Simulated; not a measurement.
# Vibrations at H_i in Li9S3N (Pm-3m)

Aim: the vibrational modes that H_i brings to Li9S3N (Pm-3m) at charge +1. Model: a cell of 52 host atoms with 1 H put in, relaxed beforehand.

Program: an electronic-structure code. Level of theory: plane-wave PAW DFT, PBEsol; finite-displacement force constants among the atoms nearest to a defect, the others at rest. Results are calculated unless marked as measured.

## Step 1: The structure

The cell holds 53 atoms: 36 Li, 12 S, 4 N and 1 H. Its edges and angles: a = 9.448 Å, b = 9.448 Å, c = 9.448 Å, α = 109.5°, β = 109.5°, γ = 109.5°. It derives from Li9S3N (space group Pm-3m). Nearest the centre at fractional (0.613, 0.613, 0.345): H53 at 1.15 Å, Li36 at 1.31 Å, S40 at 1.36 Å, Li8 at 2.23 Å, Li28 at 2.49 Å, Li4 at 2.63 Å, Li32 at 2.70 Å, N52 at 2.74 Å. The cell carries charge +1.

The cell's shortest repeat is 9.4 Å.

## Step 2: Vibrational modes, charge +1

Displacing only the atoms next to the defect is far cheaper than the whole cell and serves for modes that stay there; each atom costs up to six self-consistent solves.

The 6 atoms nearest to the defect's light atom are displaced in turn, the others stay at rest.

File phon.qp1/input.yaml:

```yaml
crystal:
  lattice:
    - [-5.45472802, 5.45472802, 5.45472802]
    - [5.45472802, -5.45472802, 5.45472802]
    - [5.45472802, 5.45472802, -5.45472802]
  atoms:
    - { symbol: Li, position: [-0.00420785714, 0.28271963919, 0.49775307321] }
    - { symbol: Li, position: [0.00152373534, 0.78335379217, 0.00438861088] }
    - { symbol: Li, position: [0.49927126989, 0.28418790781, 0.00059246271] }
    - { symbol: Li, position: [0.48095733154, 0.77853369315, 0.49148424744] }
    - { symbol: Li, position: [0.21164647388, 0.21687006685, 0.21554834925] }
    - { symbol: Li, position: [0.22044951389, 0.71690069585, 0.72333257253] }
    - { symbol: Li, position: [0.71397565156, 0.21525024651, 0.71706367692] }
    - { symbol: Li, position: [0.70862095566, 0.72306896112, 0.19905404944] }
    - { symbol: Li, position: [0.28102246331, 0.28273720464, 0.78298076264] }
    - { symbol: Li, position: [0.27502700939, 0.78334502401, 0.27787827403] }
    - { symbol: Li, position: [0.77964689593, 0.28419327898, 0.28094808052] }
    - { symbol: Li, position: [0.78310577829, 0.77852909655, 0.79362954831] }
    - { symbol: Li, position: [-0.0057562031, 0.21526024388, -0.00265299642] }
    - { symbol: Li, position: [0.02005834546, 0.72304952189, 0.51049195917] }
    - { symbol: Li, position: [0.49738063327, 0.2168721598, 0.50128886674] }
    - { symbol: Li, position: [0.48960985387, 0.71688701686, -0.00750314352] }
    - { symbol: Li, position: [0.21852828287, 0.00034354258, 0.00448410801] }
    - { symbol: Li, position: [0.21240592603, 0.49934958466, 0.49784685318] }
    - { symbol: Li, position: [0.71026496129, 0.00788702672, 0.4913792853] }
    - { symbol: Li, position: [0.71366271755, 0.49864030457, 0.00055069813] }
    - { symbol: Li, position: [0.01255362974, 0.00789705281, 0.79368494427] }
    - { symbol: Li, position: [-0.00585180689, 0.49863773505, 0.28102274925] }
    - { symbol: Li, position: [0.49191308805, 0.00035156495, 0.2778668419] }
    - { symbol: Li, position: [0.4975724269, 0.49935898517, 0.78299926365] }
    - { symbol: Li, position: [0.00539813181, 0.00856617817, 0.4992490631] }
    - { symbol: Li, position: [-0.00871697991, 0.49521223485, -3.765391e-05] }
    - { symbol: Li, position: [0.50207281562, 0.00565139614, -0.00036610452] }
    - { symbol: Li, position: [0.4879809549, 0.49118913627, 0.49924040901] }
    - { symbol: Li, position: [0.28170903913, 0.00116307721, 0.50118938194] }
    - { symbol: Li, position: [0.27284262755, 0.50018994197, -0.00760531277] }
    - { symbol: Li, position: [0.77954637334, 0.00053664501, -0.00260809642] }
    - { symbol: Li, position: [0.7848245932, 0.48764411078, 0.5106146971] }
    - { symbol: Li, position: [-0.00397823648, 0.00117363611, 0.21551671955] }
    - { symbol: Li, position: [0.00387726678, 0.50019659164, 0.72341208289] }
    - { symbol: Li, position: [0.49919398271, 0.00053952849, 0.71704009494] }
    - { symbol: Li, position: [0.47313381857, 0.48768678631, 0.19892107202] }
    - { symbol: S, position: [0.24669903677, 0.24990609715, 0.49926538209] }
    - { symbol: S, position: [0.24673035298, 0.7503966398, -0.00027144416] }
    - { symbol: S, position: [0.74670398202, 0.25013387857, -0.00053012748] }
    - { symbol: S, position: [0.74673115568, 0.75126883085, 0.50058400177] }
    - { symbol: S, position: [-0.00632228003, 0.24205515743, 0.7444356751] }
    - { symbol: S, position: [-0.00671827485, 0.75240945647, 0.25518418512] }
    - { symbol: S, position: [0.50015232247, 0.25937119063, 0.25527791451] }
    - { symbol: S, position: [0.49971064862, 0.74816471316, 0.74450620044] }
    - { symbol: S, position: [0.25246703948, 0.0012664084, 0.7542063101] }
    - { symbol: S, position: [0.24093351424, 0.49914462581, 0.24488998233] }
    - { symbol: S, position: [0.74309003386, 0.00126489108, 0.24483402393] }
    - { symbol: S, position: [0.75031248594, 0.49914149309, 0.75426449403] }
    - { symbol: "N", position: [-0.0023834343, -0.00107036859, -0.00086238246] }
    - { symbol: "N", position: [-0.00182262045, 0.50153326514, 0.50240668065] }
    - { symbol: "N", position: [0.49585112891, -0.00107341805, 0.49736229153] }
    - { symbol: "N", position: [0.49518303098, 0.50154307947, -0.00058209054] }
    - { symbol: H, position: [0.74637727461, 0.62444720428, 0.37417599653] }
  host:
    repeats: [1, 1, 1]
    atoms:
      - { symbol: Li, position: [0.0, 0.28303726, 0.5] }
      - { symbol: Li, position: [0.0, 0.78303726, 0.0] }
      # ... 50 more atoms of the perfect host
total_charge: 1
basis:
  ecutwfc: 420
  xc_grid: 2
hamiltonian:
  xc: pbesol
kpoints:
  mp_grid: { grid: [1, 1, 1] }
scf:
  occupations: { method: fermi_dirac, width: 0.01 }
  max_iter: 100
output: {}
checkpoint:
  read: "../qp1.relax_smeared.run"
  write: "../phon.qp1.run"
  compress: false
  write_wavefunctions: false
  write_every: 100000
phonons:
  supercell: [1, 1, 1]
  displaced_sites: [7, 13, 31, 35, 39, 52]
```

Command:

```
> dft run input.yaml --threads 4 --pin off --max-ram 7536MiB --backend cpu --events-out ev --progress --plain --runs-dir out
```

Numbers of over 12 decimals in the logs are rounded to 6 here.

The program printed:

```text
[... repeated set-up lines and file paths are left out, and long positions are rounded to six places ...]
Engine: dft, x86_64-unknown-linux-gnu
Pseudopotentials: kind: paw
Pseudopotential: Li, paw, valence charge 3, recommended cutoff 420 eV (normal), Li.paw
Pseudopotential: S, paw, valence charge 6, recommended cutoff 420 eV (normal), S.paw
Pseudopotential: N, paw, valence charge 5, recommended cutoff 420 eV (normal), N.paw
Pseudopotential: H, paw, valence charge 1, recommended cutoff 420 eV (normal), H.paw
Functional definition: PBEsol
  exchange = pbesol_x
  correlation = pbesol_c
Crystal: 53 atoms, lattice volume = 649.201 Å³
Basis set: ecut = 420 eV, 12695 PW (Γ), exchange–correlation on 128×128×128 points (8 copies of the dense FFT grid, shifted against one another)
Bands: 153, of which v1, the nominal top of the filled ones, is band 100 counted from 1 (99 counted from 0)
Symmetry: 1 space group operations
k-points: 1
Non-local potential: Li, projectors of the file, l = 0: 3, l = 1: 2, l = 2: 1
Non-local potential: S, projectors of the file, l = 0: 2, l = 1: 2, l = 2: 2
Non-local potential: N, projectors of the file, l = 0: 2, l = 1: 2, l = 2: 1
Non-local potential: H, projectors of the file, l = 0: 2, l = 1: 1
PAW form: soft (Blöchl's): semilocal exchange-correlation on the pseudo side does not see the compensation charge
PAW frozen core: S, regenerated for the run's functional, and the local potential with it (the file was generated under x = pbe(κ = 0.804, μ = 0.219515), c = pbe(β = 0.066725))
PAW frozen core: N, regenerated for the run's functional, and the local potential with it (the file was generated under x = pbe(κ = 0.804, μ = 0.219515), c = pbe(β = 0.066725))
PAW one-centre angular grid: Li, 110 points (default); XC on 64 Gauss nodes
PAW one-centre angular grid: S, 110 points (default); XC on 64 Gauss nodes
PAW one-centre angular grid: N, 110 points (default); XC on 64 Gauss nodes
PAW one-centre angular grid: H, 110 points (default); XC on 64 Gauss nodes
Initial density: read from a saved state, or passed on in memory by an earlier SCF of this step, an earlier step, the calling program or the single point that the run made first
Stability of the state it starts from, as read at its close in the unpolarized treatment: not read negative (Ritz values of 1 − χ₀K, real part plus size of imaginary part, from 1.1 to 1.3, by its mixing steps under no symmetry)
Initial wavefunctions: those read from a saved state, or passed on in memory by an earlier step or the calling program
Functional: x = pbesol(κ = 0.804, μ = 0.123457), c = pbesol(β = 0.046)
iter 1 solved again at ethr=1.00e-12 eV; its pass at ethr=3.10e-3 eV (dr2=2.00e-10 eV) is discarded
SCF iter   1: F=—  HF=-19514.018801 eV  |F-HF|=—  |Δ(HF+E_count)|=         —  Δρ=1.36e-7  dr2=1.67e-10  ethr=1.00e-12  ⟨swp⟩=2.0  Hψ=525  notcnv=0
preconditioner: auto → Resta (q_TF=auto, 2.242 Å⁻¹)  ε∞=3.5  [insulator: Δε(μ)=1.820 eV  Ē_g=10.446 eV  σ=0.010 eV  W_gap=1.00  n_scr=134 (ndim 8)  ℏωp=16.5 eV  f_vac=0.000  D(μ)=0.00/eV (n_scr^D=0)  ε∞_Penn≈3.5]
SCF iter   2: F=-19514.018801 eV  HF=-19514.018801 eV  |F-HF|=3.64e-12  |Δ(HF+E_count)|=  3.64e-12  Δρ=7.24e-8  dr2=5.50e-11  ethr=1.00e-12  ⟨swp⟩=2.0  Hψ=410  notcnv=0
SCF 1 converged in 2 iterations: F = -19514.018801 eV  dr2 = 5.50e-11
[...]
SCF 2 converged in 7 iterations: F = -19514.018789 eV  dr2 = 5.20e-13
[...]
SCF 3 converged in 9 iterations: F = -19514.018787 eV  dr2 = 2.27e-15
[...]
SCF 4 converged in 7 iterations: F = -19514.018788 eV  dr2 = 6.71e-13
[...]
SCF 5 converged in 9 iterations: F = -19514.018785 eV  dr2 = 2.39e-15
[...]
SCF 6 converged in 7 iterations: F = -19514.018791 eV  dr2 = 5.77e-13
[...]
SCF 7 converged in 9 iterations: F = -19514.018788 eV  dr2 = 1.73e-15
[...]
SCF 8 converged in 7 iterations: F = -19514.018788 eV  dr2 = 5.03e-13
[...]
SCF 9 converged in 9 iterations: F = -19514.018788 eV  dr2 = 1.75e-15
[...]
SCF 10 converged in 7 iterations: F = -19514.018785 eV  dr2 = 5.53e-13
[...]
SCF 11 converged in 9 iterations: F = -19514.018788 eV  dr2 = 1.99e-15
[...]
SCF 12 converged in 7 iterations: F = -19514.018788 eV  dr2 = 6.34e-13
[...]
SCF 13 converged in 9 iterations: F = -19514.018790 eV  dr2 = 1.71e-15
[...]
SCF 14 converged in 7 iterations: F = -19514.018789 eV  dr2 = 4.80e-13
[...]
SCF 33 converged in 9 iterations: F = -19514.018787 eV  dr2 = 2.22e-15
[...]
SCF 34 converged in 7 iterations: F = -19514.018786 eV  dr2 = 6.48e-13
[...]
SCF 35 converged in 9 iterations: F = -19514.018787 eV  dr2 = 2.21e-15
[...]
SCF 36 converged in 7 iterations: F = -19514.018788 eV  dr2 = 6.38e-13
[...]
SCF 37 converged in 9 iterations: F = -19514.018790 eV  dr2 = 1.67e-15
SCF converged after 2 iterations
Free energy (F): -19514.018801 eV
Harris-Foulkes:  -19514.018801 eV  (|F-HF|=3.64e-12)
Internal energy: -19514.018801 eV  (E = F + TS)
E sigma→0 (E₀):  -19514.018801 eV
Fermi energy:    4.700400 eV
--- Per-component energies (eV) ---
  E_band       = -2969.173812
  E_kinetic    = 2636.466992
  E_local      = -6374.489358  (includes V_loc(G=0)·N_el)
  E_nonlocal   = -667.503267
  E_hartree    = 1940.030642
  E_xc         = -1802.556513
  E_vxc        = -1886.847686  (∫ρ·V_xc dr)
  E_paw        = -8205.804950  (= ΣΔE_a)
  E_vpaw       = -556.861727  (= ΣTr[D̂ρ^β])
  E_aug_tail   = -0.000027  (compensation charges beyond the density's cutoff)
  E_ewald      = -7041.018107
  E_core_change = 0.855787  (= ΣΔE_core)
  E_smearing   = -0.000000  (= −TS)
  E_closure    = -0.000000  (closes the sum)
  E_deformation_potential = 14.091190  (in the stress; not in F)
  Σ components = -19514.018801   (vs F -19514.018801, Δ=0.00e0)
--- Forces (eV/Å), atoms counted from 1 ---
  atom   1  Li     0.00023744    -0.00009029     0.00003130
  atom   2  Li    -0.00008979     0.00054845    -0.00013709
  [... 1 atom left out ...]
  atom   4  Li    -0.00042425     0.00014566     0.00004669
  [... 3 atoms left out ...]
  atom   8  Li     0.00023363    -0.00041306     0.00034407
  [... 19 atoms left out ...]
  atom  28  Li    -0.00052558     0.00015581     0.00013830
  [... 3 atoms left out ...]
  atom  32  Li     0.00035941    -0.00012786    -0.00041610
  [... 3 atoms left out ...]
  atom  36  Li     0.00006473    -0.00046903    -0.00043766
  [... 3 atoms left out ...]
  atom  40  S     -0.00035609     0.00026632    -0.00029707
  [... 2 atoms left out ...]
  atom  43  S      0.00010509    -0.00020957     0.00091783
  [... 2 atoms left out ...]
  atom  46  S     -0.00053911     0.00015347     0.00013031
  [... 5 atoms left out ...]
  atom  52  N     -0.00058117    -0.00024017     0.00027159
  atom  53  H      0.00129234    -0.00009625     0.00084472
  max |Σ_I F_I| component: 8.13e-7 eV/Å
--- Band table (eV) ---
  k-point 0: bands = ["-41.4572", "-41.4567", "-41.4035", "-41.4034", [... 145 left out ...] "11.3233", "11.4067", "11.4185", "11.4259"]
--- Phonons: 36 displaced members + reference (amplitude 0.0025 Å, Σ member SCF iterations 283) ---
  symmetry images taken by strict's conditions (phonons.symmetry_images: auto; settled by no image being taken that strict refuses)
  force constants formed among 6 of 53 sites (Li 7, Li 13, Li 31, Li 35, S 39, H 52); the other 47 at rest. The modes move the named sites alone.
  the frequencies, the zero-point energy and the sums are of the block with the acoustic sum rule laid on its rows. Row sums over every site: 1.3e-4 eV/Å² at the most
  transpose residual: 2.8e-5 eV/Å²
  largest component of a force at the reference: 1.3e-3 eV/Å on a named site, 1.3e-3 eV/Å on a site at rest
  frequencies among the named sites at Γ of the cell (cm⁻¹): 147.23 151.12 176.22 229.46 254.83 270.93 356.02 377.64 397.39 408.20 424.36 424.78 442.45 464.93 479.67 544.63 579.66 2322.33
  unstable modes among the named sites: 0
  frequencies as built, with no sum rule (cm⁻¹): 147.22 151.12 176.22 229.46 254.83 270.94 356.03 377.64 397.39 408.20 424.36 424.78 442.45 464.94 479.67 544.64 579.67 2322.33
  zero-point energy: 0.523948 eV/cell   skipped modes (ω ≤ 0): 0
  not written: the harmonic force-constant file, the file of eigenvectors (these modes' are written with the force constants), the density of states and the dispersion, which are of every site
```

Wall time 29 s (4 threads of AMD EPYC 9R45, shared host); peak memory 0.88 GiB.

Frequencies (cm⁻¹): 147, 151, 176, 229, 255, 271, 356, 378, 397, 408, 424, 425, 442, 465, 480, 545, 580, 2322.

The highest modes, neighbours within 0.3 cm⁻¹ together, with the atoms that hold the largest share of the mass-weighted motion:

```tsv
mode (cm⁻¹)	modes	mostly on	share
2322	1	H53	0.97
580	1	H53	0.65
545	1	H53	0.63
480	1	4 Li atoms	1.00
465	1	4 Li atoms	0.96
442	1	4 Li atoms	1.00
425	1	4 Li atoms	1.00
424	1	4 Li atoms	1.00
408	1	4 Li atoms	1.00
397	1	4 Li atoms	0.92
378	1	4 Li atoms	1.00
356	1	4 Li atoms	0.77
```

Displacements in the mode at 2322 cm⁻¹, the longest set to 1:

```tsv
atom	x	y	z
H53	-1.00	0.00	0.00
S40	0.03	0.00	0.00
```

The same force constants with one atom's mass changed (harmonic; one of equivalent atoms and modes; a selection: the three modes with most weight on each atom were tried, and rows pass where the shift fits the atom's share). 0.113 u is the muon, whose zero-point motion makes the harmonic value poor.

```tsv
atom	mass (u)	new mass (u)	mode (cm⁻¹)	with the new mass (cm⁻¹)	old over new
H53	1.008	0.113	2322	6827	0.340
H53	1.008	2.014	2322	1669	1.392
H53	1.008	2.014	580	499	1.162
H53	1.008	2.014	545	467	1.167
H53	1.008	3.016	2322	1384	1.678
Li32	6.940	6.015	425	436	0.974
Li32	6.940	6.015	255	259	0.984
S40	32.060	33.968	176	171	1.028
S40	32.060	33.968	151	147	1.028
S40	32.060	33.968	147	143	1.028
```

## Step 3: Summary of results

```yaml
atoms_displaced: 6
highest_modes: 2322, 580, 545, 480 cm⁻¹
highest_mode_lies_on: H53, share 0.97
```

In words: The highest mode among the displaced atoms lies at 2322 cm⁻¹, with a share of 0.97 on H53. More than 3 % above the host's highest zone-centre mode (586 cm⁻¹, from a linear-response run of the host's unit cell, which may be at another functional or a lower cutoff, so it is good to some per cent) lie 2322 cm⁻¹ (H53). A mode above the host's spectrum can't spread into the crystal, and holding atoms can only lower the highest mode, so that one is local unless the host has higher modes off the zone centre. In the relaxed cell the nearest neighbours of H53 are S40 at 1.38 Å, Li32 at 2.14 Å and Li36 at 2.14 Å. Deuterium moves the 2322 cm⁻¹ mode to 1669 cm⁻¹, a ratio of 1.392 against √2 = 1.414 for a hydrogen on a fixed wall. These values are harmonic: anharmonicity lowers a free stretch of hydrogen by some per cent, and for hydrogen in a short hydrogen bond or a bridge it is much larger. Limits: harmonic modes at zero temperature, the far atoms held, one cell of 53 atoms sampled at the zone centre, and PBEsol's own bond lengths, which move frequencies by a few per cent.

[Logs are printed without paths, hosts, clocks, repeated set-up lines and the standing remarks that a program may print on its own settings, such as how far it seeks lower states.]

[Hosts, paths, dates, database ids (printed as entryN), source tags and the programs' standing remarks are cut or masked in the printed files.]

[For some hosts the program warned that the k-mesh of the response run may be too coarse for force constants and the static dielectric constant; such warnings are not shown here.]
